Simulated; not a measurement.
# Te_F (0) in a 80-atom cell of BaLiF3 (Pm-3m), part 2 of 3

How does the lattice of BaLiF3 (Pm-3m) respond to Te_F at charge 0, and which states lie at the filling edge? The model is a cell of 80 host atoms with 1 F taken out and 1 Te put in.

Plane-wave PAW DFT, PBEsol; relaxation and single points of a defect supercell.

So far: Starting point; Relaxation, PBEsol.

### Step 3. Single point

Level of this step: plane-wave PAW DFT, PBEsol; single point of a neutral defect supercell on the structure relaxed with PBEsol.

This run also reports how far each state near the gap is spread, and the spin density at the nuclei.

The input, q0_M1.point/input.yaml:

```yaml
crystal:
  checkpoint: "../q0_M1.relax.run"
  host: checkpoint
basis:
  ecutwfc: 420
  xc_grid: 2
hamiltonian:
  xc: pbesol
kpoints:
  mp_grid: { grid: [1, 1, 1], shift: [0.25, 0.25, 0.25] }
magnetization:
  spin_polarized: true
  initial_magnetization: 1
  spin_locking: { lock_magnetization: hard }
scf:
  occupations: { method: fixed }
  max_iter: 60
output:
  forces: true
  eigenvalues: true
  charged_corrections:
    epsilon: 2.69
    static_epsilon: 15.66
    defect_position: [0.5, 0.25, 0.75]
  eigenstates: { localisation: true }
  populations: true
  efg: {}
  band_densities: [{ bands: [v1, v1] }, { bands: [c1, c1] }]
  write_density: true
  write_potential: true
  volumetric_format: npy
checkpoint:
  read: "../q0_M1.relax.run"
  write: "../q0_M1.point.run"
  compress: false
  write_wavefunctions: false
  write_every: 100000
```

Started as:

```
dft run input.yaml --threads 4 --pin off --max-ram 6594MiB --backend cpu --events-out ev --progress --plain --runs-dir out
```

Numbers of over 12 decimals in the logs are rounded to 6 here.

The program printed:

```text
[...]
crystal.checkpoint: the structure is that of <dir>, a `relax` run, at its step 7: its result, under pbesol at a charge of 0 e; 80 atoms read, 0 with a starting moment; crystal.structure_sha256 for this input is
Te, Ba: output.efg is read without spin–orbit coupling, which moves field gradients at and beside such atoms by some per cent and up to a factor of two; PAW files take it under magnetization.noncollinear and magnetization.spin_orbit
[...]
Crystal: 80 atoms, lattice volume = 992.541 Å³
Basis set: ecut = 420 eV, 19579 PW (Γ), exchange–correlation on 150×150×150 points (8 copies of the dense FFT grid, shifted against one another)
Bands: 357, of which v1, the nominal top of the filled ones, is band 277 counted from 1 (276 counted from 0)
Symmetry: 1 space group operations
[...]
k-points: 1
[...]
Starting moments: Σ|m| = 1 μB on 80 of 80 sites; this step starts from the density that it was given
[...]
SCF iter   1: F=—  HF=-141712.401497 eV  |F-HF|=—  |Δ(HF+E_count)|=         —  Δρ=1.55e-6 (↑1.47e-6 ↓1.55e-6)  dr2=9.38e-8  dr2_m=4.65e-10  M=1.000 μB ∫|m|=1.087 μB  β_m=0.30  ethr=5.36e-11  ⟨swp⟩=3.5  Hψ=1725  notcnv=0
[...]
SCF iter   2: F=-141712.401497 eV  HF=-141712.401497 eV  |F-HF|=4.19e-9  |Δ(HF+E_count)|=   2.88e-9  Δρ=9.61e-7 (↑9.39e-7 ↓9.61e-7)  dr2=4.66e-8  dr2_m=1.99e-10  M=1.000 μB ∫|m|=1.087 μB  ethr=1.70e-11  ⟨swp⟩=7.0  Hψ=3734  notcnv=0
SCF 1 converged in 2 iterations: F = -141712.401497 eV  dr2 = 4.66e-8
[...]
SCF converged after 2 iterations
Magnetization: 1.0000 μB (277.0000 up, 276.0000 down)
Absolute magnetization: 1.0913 μB (∫|ρ↑−ρ↓|, with the PAW one-centre terms)
[...]
Per-site moments (μB) at R_I (Å): [(-1.6438638667342605e-5, 1.124162), (9.498328659196416e-5, 1.092721), (6.0559407296359604e-5, 0.804451), [... 77 left out ...]
Free energy (F): -141712.401497 eV
[...]
Internal energy: -141712.401497 eV  (E = F + TS)
E sigma→0 (E₀):  -141712.401497 eV
Fermi energy:    8.622143 (↑ 8.437514, ↓ 8.622143) eV
[...]
--- Forces (eV/Å), atoms counted from 1 ---
  atom   1  Ba    -0.00008603     0.00073146    -0.00218186
  atom   2  Ba     0.00045177    -0.00120097    -0.00104791
  [... 5 atoms left out ...]
  atom   8  F      0.00043193    -0.00022751     0.00287966
  [... 5 atoms left out ...]
  atom  14  Li     0.00500793    -0.00169111     0.00344295
  [... 25 atoms left out ...]
  atom  40  F      0.00149856     0.00197126     0.00147339
  [... 8 atoms left out ...]
  atom  49  F     -0.00283125    -0.00332047     0.00066357
  [... 3 atoms left out ...]
  atom  53  Li    -0.00835893     0.00372424    -0.00396294
  [... 1 atom left out ...]
  atom  55  Te     0.00381585     0.00309761     0.00459458
  [... 1 atom left out ...]
  atom  57  F      0.00158045    -0.00068742     0.00248889
  atom  58  F      0.00104703    -0.00001124    -0.00167920
  [... 1 atom left out ...]
  atom  60  F     -0.00331637    -0.00130259    -0.00174253
  [... 16 atoms left out ...]
  atom  77  F     -0.00224177     0.00026650    -0.00173333
  [... 3 atoms left out ...]
  max |Σ_I F_I| component: 1.26e-4 eV/Å
--- PAW observables at the nuclei: V_zz in 10²¹ V/m², potentials from the cell's mean, atoms counted from 1 ---
  [... 14 lines on atoms farther from the defect left out ...]
  atom   8  F  V_zz =    -0.765201   η = 0.8950   by run symmetry: allowed
            electrostatic potential = -741.200850 V   contact ρ = 3109.305431 e/Å³   contact ρ_s (e/Å³): all electrons +0.158851, valence +0.218164
  [... 10 lines on atoms farther from the defect left out ...]
  atom  14  Li V_zz =    +0.079912   η = 0.0080   by run symmetry: allowed
[...]
atom  40  F  V_zz =    +0.629553   η = 0.8580   by run symmetry: allowed
[...]
atom  49  F  V_zz =    -1.071853   η = 0.6125   by run symmetry: allowed
[...]
atom  53  Li V_zz =    +0.079963   η = 0.0101   by run symmetry: allowed
[...]
atom  55  Te V_zz =   +91.479115   η = 0.0396   by run symmetry: allowed
[...]
atom  57  F  V_zz =    -0.914276   η = 0.7148   by run symmetry: allowed
[...]
atom  58  F  V_zz =    -0.763440   η = 0.9029   by run symmetry: allowed
[...]
atom  60  F  V_zz =    +0.628299   η = 0.8467   by run symmetry: allowed
[...]
atom  77  F  V_zz =    -0.914369   η = 0.7134   by run symmetry: allowed
[...]
--- Band table (eV) ---
[...]
--- Löwdin populations: 80 sites ---
  site symbol       q [e]    m [muB]
     0     Ba      8.1548    -0.0000
     1     Ba      8.1457     0.0005
  [... 5 atoms left out ...]
     7      F      7.7347     0.0246
  [... 5 atoms left out ...]
    13     Li      2.3244     0.0111
  [... 25 atoms left out ...]
    39      F      7.7330     0.0271
  [... 8 atoms left out ...]
    48      F      7.7378     0.0190
  [... 3 atoms left out ...]
    52     Li      2.3244     0.0111
  [... 1 atom left out ...]
    54     Te     16.6192     0.7850
  [... 1 atom left out ...]
    56      F      7.7365     0.0211
    57      F      7.7347     0.0246
  [... 1 atom left out ...]
    59      F      7.7330     0.0273
  [... 16 atoms left out ...]
    76      F      7.7365     0.0211
  [... 3 atoms left out ...]
  spilling = 0.008921 (of n_electrons = 553.000000)
--- Band densities, each state counted as filled ---
  window                                       electrons  max residual (eV)  cut levels
  bands: [v1, v1]                    1.000000 + 1.000000             5.3e-5           0
  bands: [c1, c1]                    1.000000 + 1.000000             3.3e-5           0
```

Elapsed: 49 s, on 4 threads of Arm Neoverse V2, shared host; peak memory 3.4 GiB; 3.1 min of CPU time.

From eigenstates.tsv, first k-point; energies on the run's zero. The participation number counts the atoms that a state is spread over, of 80; bands count from 0.

```
spin  band  energy (eV)  occupation  participation  largest share on  share
down   270        5.274        1.00           41.3               F49   0.05
down   271        5.347        1.00           15.6               F75   0.12
down   272        5.387        1.00           17.0                F5   0.12
down   273        5.475        1.00           11.4               F45   0.16
down   274        8.534        1.00            2.6              Te55   0.61
down   275        8.622        1.00            2.6              Te55   0.61
down   276        9.091        0.00            3.4              Te55   0.52
down   277       12.112        0.00           40.2              Ba41   0.05
down   278       12.232        0.00           42.3               Ba1   0.05
down   279       13.261        0.00           31.6              Ba71   0.08
down   280       13.361        0.00           32.7              Ba22   0.09
  up   271        5.312        1.00           18.4               F75   0.12
  up   272        5.354        1.00           17.8                F5   0.13
  up   273        5.436        1.00           10.8               F45   0.18
  up   274        8.168        1.00            3.7              Te55   0.50
  up   275        8.350        1.00            2.6              Te55   0.61
  up   276        8.438        1.00            2.6              Te55   0.61
  up   277       12.112        0.00           40.2              Ba41   0.05
  up   278       12.229        0.00           42.5               Ba1   0.05
  up   279       13.260        0.00           31.6              Ba71   0.08
  up   280       13.358        0.00           33.1              Ba22   0.08
  up   281       13.473        0.00           38.1              Ba31   0.06
```

Under PBEsol at one point at (¼, ¼, ¼), the highest filled state is spin down, spread over 3 of 80 atoms, and the lowest empty one, 0.47 eV above it, is spin down, spread over 3 of 80 atoms.

Löwdin populations of the atoms near the centre, and their excess over far atoms of the same element, which can also hold differences between inequivalent host sites (the log counts sites from 0):

```
atom  distance from the centre (Å)  electrons  excess
Te55                          0.00     16.619       -
Li53                          2.46      2.324   0.014
Li14                          2.46      2.324   0.014
 F60                          2.97      7.733  -0.014
 F40                          2.98      7.733  -0.014
 F58                          2.98      7.735  -0.012
  F8                          2.98      7.735  -0.012
 F57                          2.99      7.736  -0.011
```

The largest moments in the atoms' spheres: Te55 0.30, F60 0.03, F40 0.03, F8 0.03, F58 0.03, F77 0.02 μB.

Contact couplings A = (2/3) μ0 ge μB gN μN ρs / (2S h), for each element's most abundant magnetic isotope:

```
atom  isotope  distance from the centre (Å)  contact spin density (e/Å³)  A (MHz)
Te55    125Te                          0.00                        -1.07    225.7
 F60      19F                          2.97                        0.182    113.3
 F40      19F                          2.98                        0.181    112.8
  F8      19F                          2.98                        0.159     99.0
 F58      19F                          2.98                        0.159     99.0
 F77      19F                          2.99                        0.150     93.5
 F57      19F                          2.99                        0.150     93.5
 F49      19F                          3.00                        0.131     81.5
 F59      19F                          3.00                        0.131     81.5
Li53      7Li                          2.46                       0.0933     24.0
```

Spin density in the ac plane at fractional y = 0.250, through the centre, with atoms of Ba and F and Te within 0.45 Å of it.

Values in units of 1e-2 e/Å³, 13 rows by 16 columns, each cell a mean:
```
 0.0  0.0  0.0  0.1  1.5  0.2  0.9  0.7  0.9  0.0  0.0  0.0  0.0  0.0  0.0  0.0
 0.0  0.0  0.0  0.0  0.1  1.2  6.1  7.3  2.1  0.2  0.0  0.0  0.0  0.0  0.0  0.0
 0.0  0.0  0.0  0.0  0.0  0.4  3.3  5.0  2.9  0.2 -0.1  0.0  0.0  0.0  0.0  0.0
-0.1  0.0  0.0  0.0  0.0 -0.1 -0.2  1.4  2.8  2.0  0.3  0.0  0.0  0.0  0.0  0.0
 0.0  0.0  0.0  0.0  0.0  0.0  0.1  2.0  7.8  8.5  2.3  0.2  0.0  0.0  0.0  0.0
 0.0  0.0  0.0  0.0  0.0  0.0  0.0  0.2  1.0  2.1  0.8  0.3  0.1  0.0  0.0  0.0
 0.0  0.0  0.0  0.0  0.0  0.0  0.0  0.6  3.3  0.1  0.0  2.6  2.7  0.2  0.0  0.0
 0.0  0.0  0.0  0.0  0.0  0.0  0.0  0.2  1.1  0.1  0.0  0.0  1.0  0.7  0.0  0.0
 0.0  0.0  0.0  0.0  0.0  0.0  0.0  0.0  0.0  0.0  0.0  0.0  0.0  0.0  0.0  0.1
 0.4  0.0  0.0  0.0  0.0  0.0  0.0  0.1  0.2  0.0  0.0  0.0  0.0  0.0  0.0  0.4
 0.2  0.0  0.0  0.0  0.0  0.0  0.0  0.0  0.1  0.0  0.0  0.0  0.0  0.0  0.0  0.0
 0.0  0.0  0.3  0.5  0.0  0.0  0.0  0.5  0.2  0.0  0.0  0.0  0.0  0.0  0.0  0.0
 0.0  0.0  0.1  2.0  2.8  0.0  0.0  2.3  1.4  0.0  0.0  0.0  0.0  0.0  0.0  0.0
```
Columns run along a (11.2 Å), rows up along c (11.2 Å). Atoms in or near the plane, at fractional coordinates: Ba at (0.25, 0.25), F at (0.00, 0.25), F at (0.23, 0.02), F at (0.00, 0.00), Ba at (0.23, 0.75), F at (0.00, 0.75), F at (0.25, 0.50), F at (0.00, 0.50), Ba at (0.75, 0.25), F at (0.50, 0.25), F at (0.75, 0.00), F at (0.48, 0.02), Ba at (0.77, 0.75), Te at (0.50, 0.75) and more.

Valence density in the ac plane at fractional y = 0.250, through the centre, with atoms of Ba and F and Te within 0.45 Å of it. It is the smooth field of the valence electrons, not physical close to the nuclei.

Ten steps, logarithmic in the rise over the least value, from '0' (0 e/Å³) to '9' (15 e/Å³), each cell a mean:
```
8741003565200136642002688520137
4431000122100001221000245420002
0111111000011111000001111100000
1002344310012343210023443100122
5312444442123577532124444421356
9632443344223589963224433442268
8742244344312368974212443443236
4431023444311135653211234443112
0110001233210012222110012332100
1000022210000011111001100001122
6300136652000234210013442000256
9730037985200368741014786300268
8751014787310258973002688620036
4431001344210025764100357530002
0111111111100001232111122210000
1001244431001222100133332100122
5311344444201466410134444200356
9631244234311479851134324421268
8741134434421258863124433441136
4431002444421013542002344442002
0110011122211110111000123321000
1000134421012443100012221101122
5300147863002588520024664100356
9630037985201479741015897410268
```
Columns run along a (11.2 Å), rows up along c (11.2 Å). Atoms in or near the plane, at fractional coordinates: Ba at (0.25, 0.25), F at (0.00, 0.25), F at (0.23, 0.02), F at (0.00, 0.00), Ba at (0.23, 0.75), F at (0.00, 0.75), F at (0.25, 0.50), F at (0.00, 0.50), Ba at (0.75, 0.25), F at (0.50, 0.25), F at (0.75, 0.00), F at (0.48, 0.02), Ba at (0.77, 0.75), Te at (0.50, 0.75) and more.

Electrostatic potential energy in the ac plane at fractional y = 0.250, through the centre, with atoms of Ba and F and Te within 0.45 Å of it. With pseudopotentials it is smooth inside the atoms' cores, unlike the true potential.

Ten even steps from '0' (-35 eV) to '9' (13 eV), each cell a mean:
```
0179999536999985479999510599983
7689999999999999999999986899999
9998888999999899999988889999999
9997544689997556899975446899999
5897310137886698678873101479953
0388410003787699976874100037840
0179731001588679995887310025883
7689974212589976765799742125899
9999998766789998777899987667899
9999999999999999999999999999999
5899984369999988999999889999953
0389992005999941389998214999950
0169997202999960038999400499994
7789999877999996348999953599999
9999888899999999999988899999999
9998643468999999999864467999999
5998620014799844799841113689953
0399730001489810169851000269940
0179862000268961049974100147983
7799987422368998779997521247999
9999999876789999999999875568999
9999997899999878999999999889999
6999971149999511699997348999953
0499993005999820179996001899940
```
Columns run along a (11.2 Å; values clipped at the 3rd and 97th percentile), rows up along c (11.2 Å). Atoms in or near the plane, at fractional coordinates: Ba at (0.25, 0.25), F at (0.00, 0.25), F at (0.23, 0.02), F at (0.00, 0.00), Ba at (0.23, 0.75), F at (0.00, 0.75), F at (0.25, 0.50), F at (0.00, 0.50), Ba at (0.75, 0.25), F at (0.50, 0.25), F at (0.75, 0.00), F at (0.48, 0.02), Ba at (0.77, 0.75), Te at (0.50, 0.75) and more.

(Continued in part 3 of 3.)

[Logs are printed without paths, hosts, clocks, repeated set-up lines and the standing remarks that a program may print on its own settings, such as how far it seeks lower states.]

[Hosts, paths, dates, database ids (printed as entryN), source tags and the programs' standing remarks are cut or masked in the printed files.]

[A defect's name tells the site on which it was built; relaxed atoms can leave that site.]

[For some hosts the program warned that the k-mesh of the response run may be too coarse for force constants and the static dielectric constant; such warnings are not shown here.]
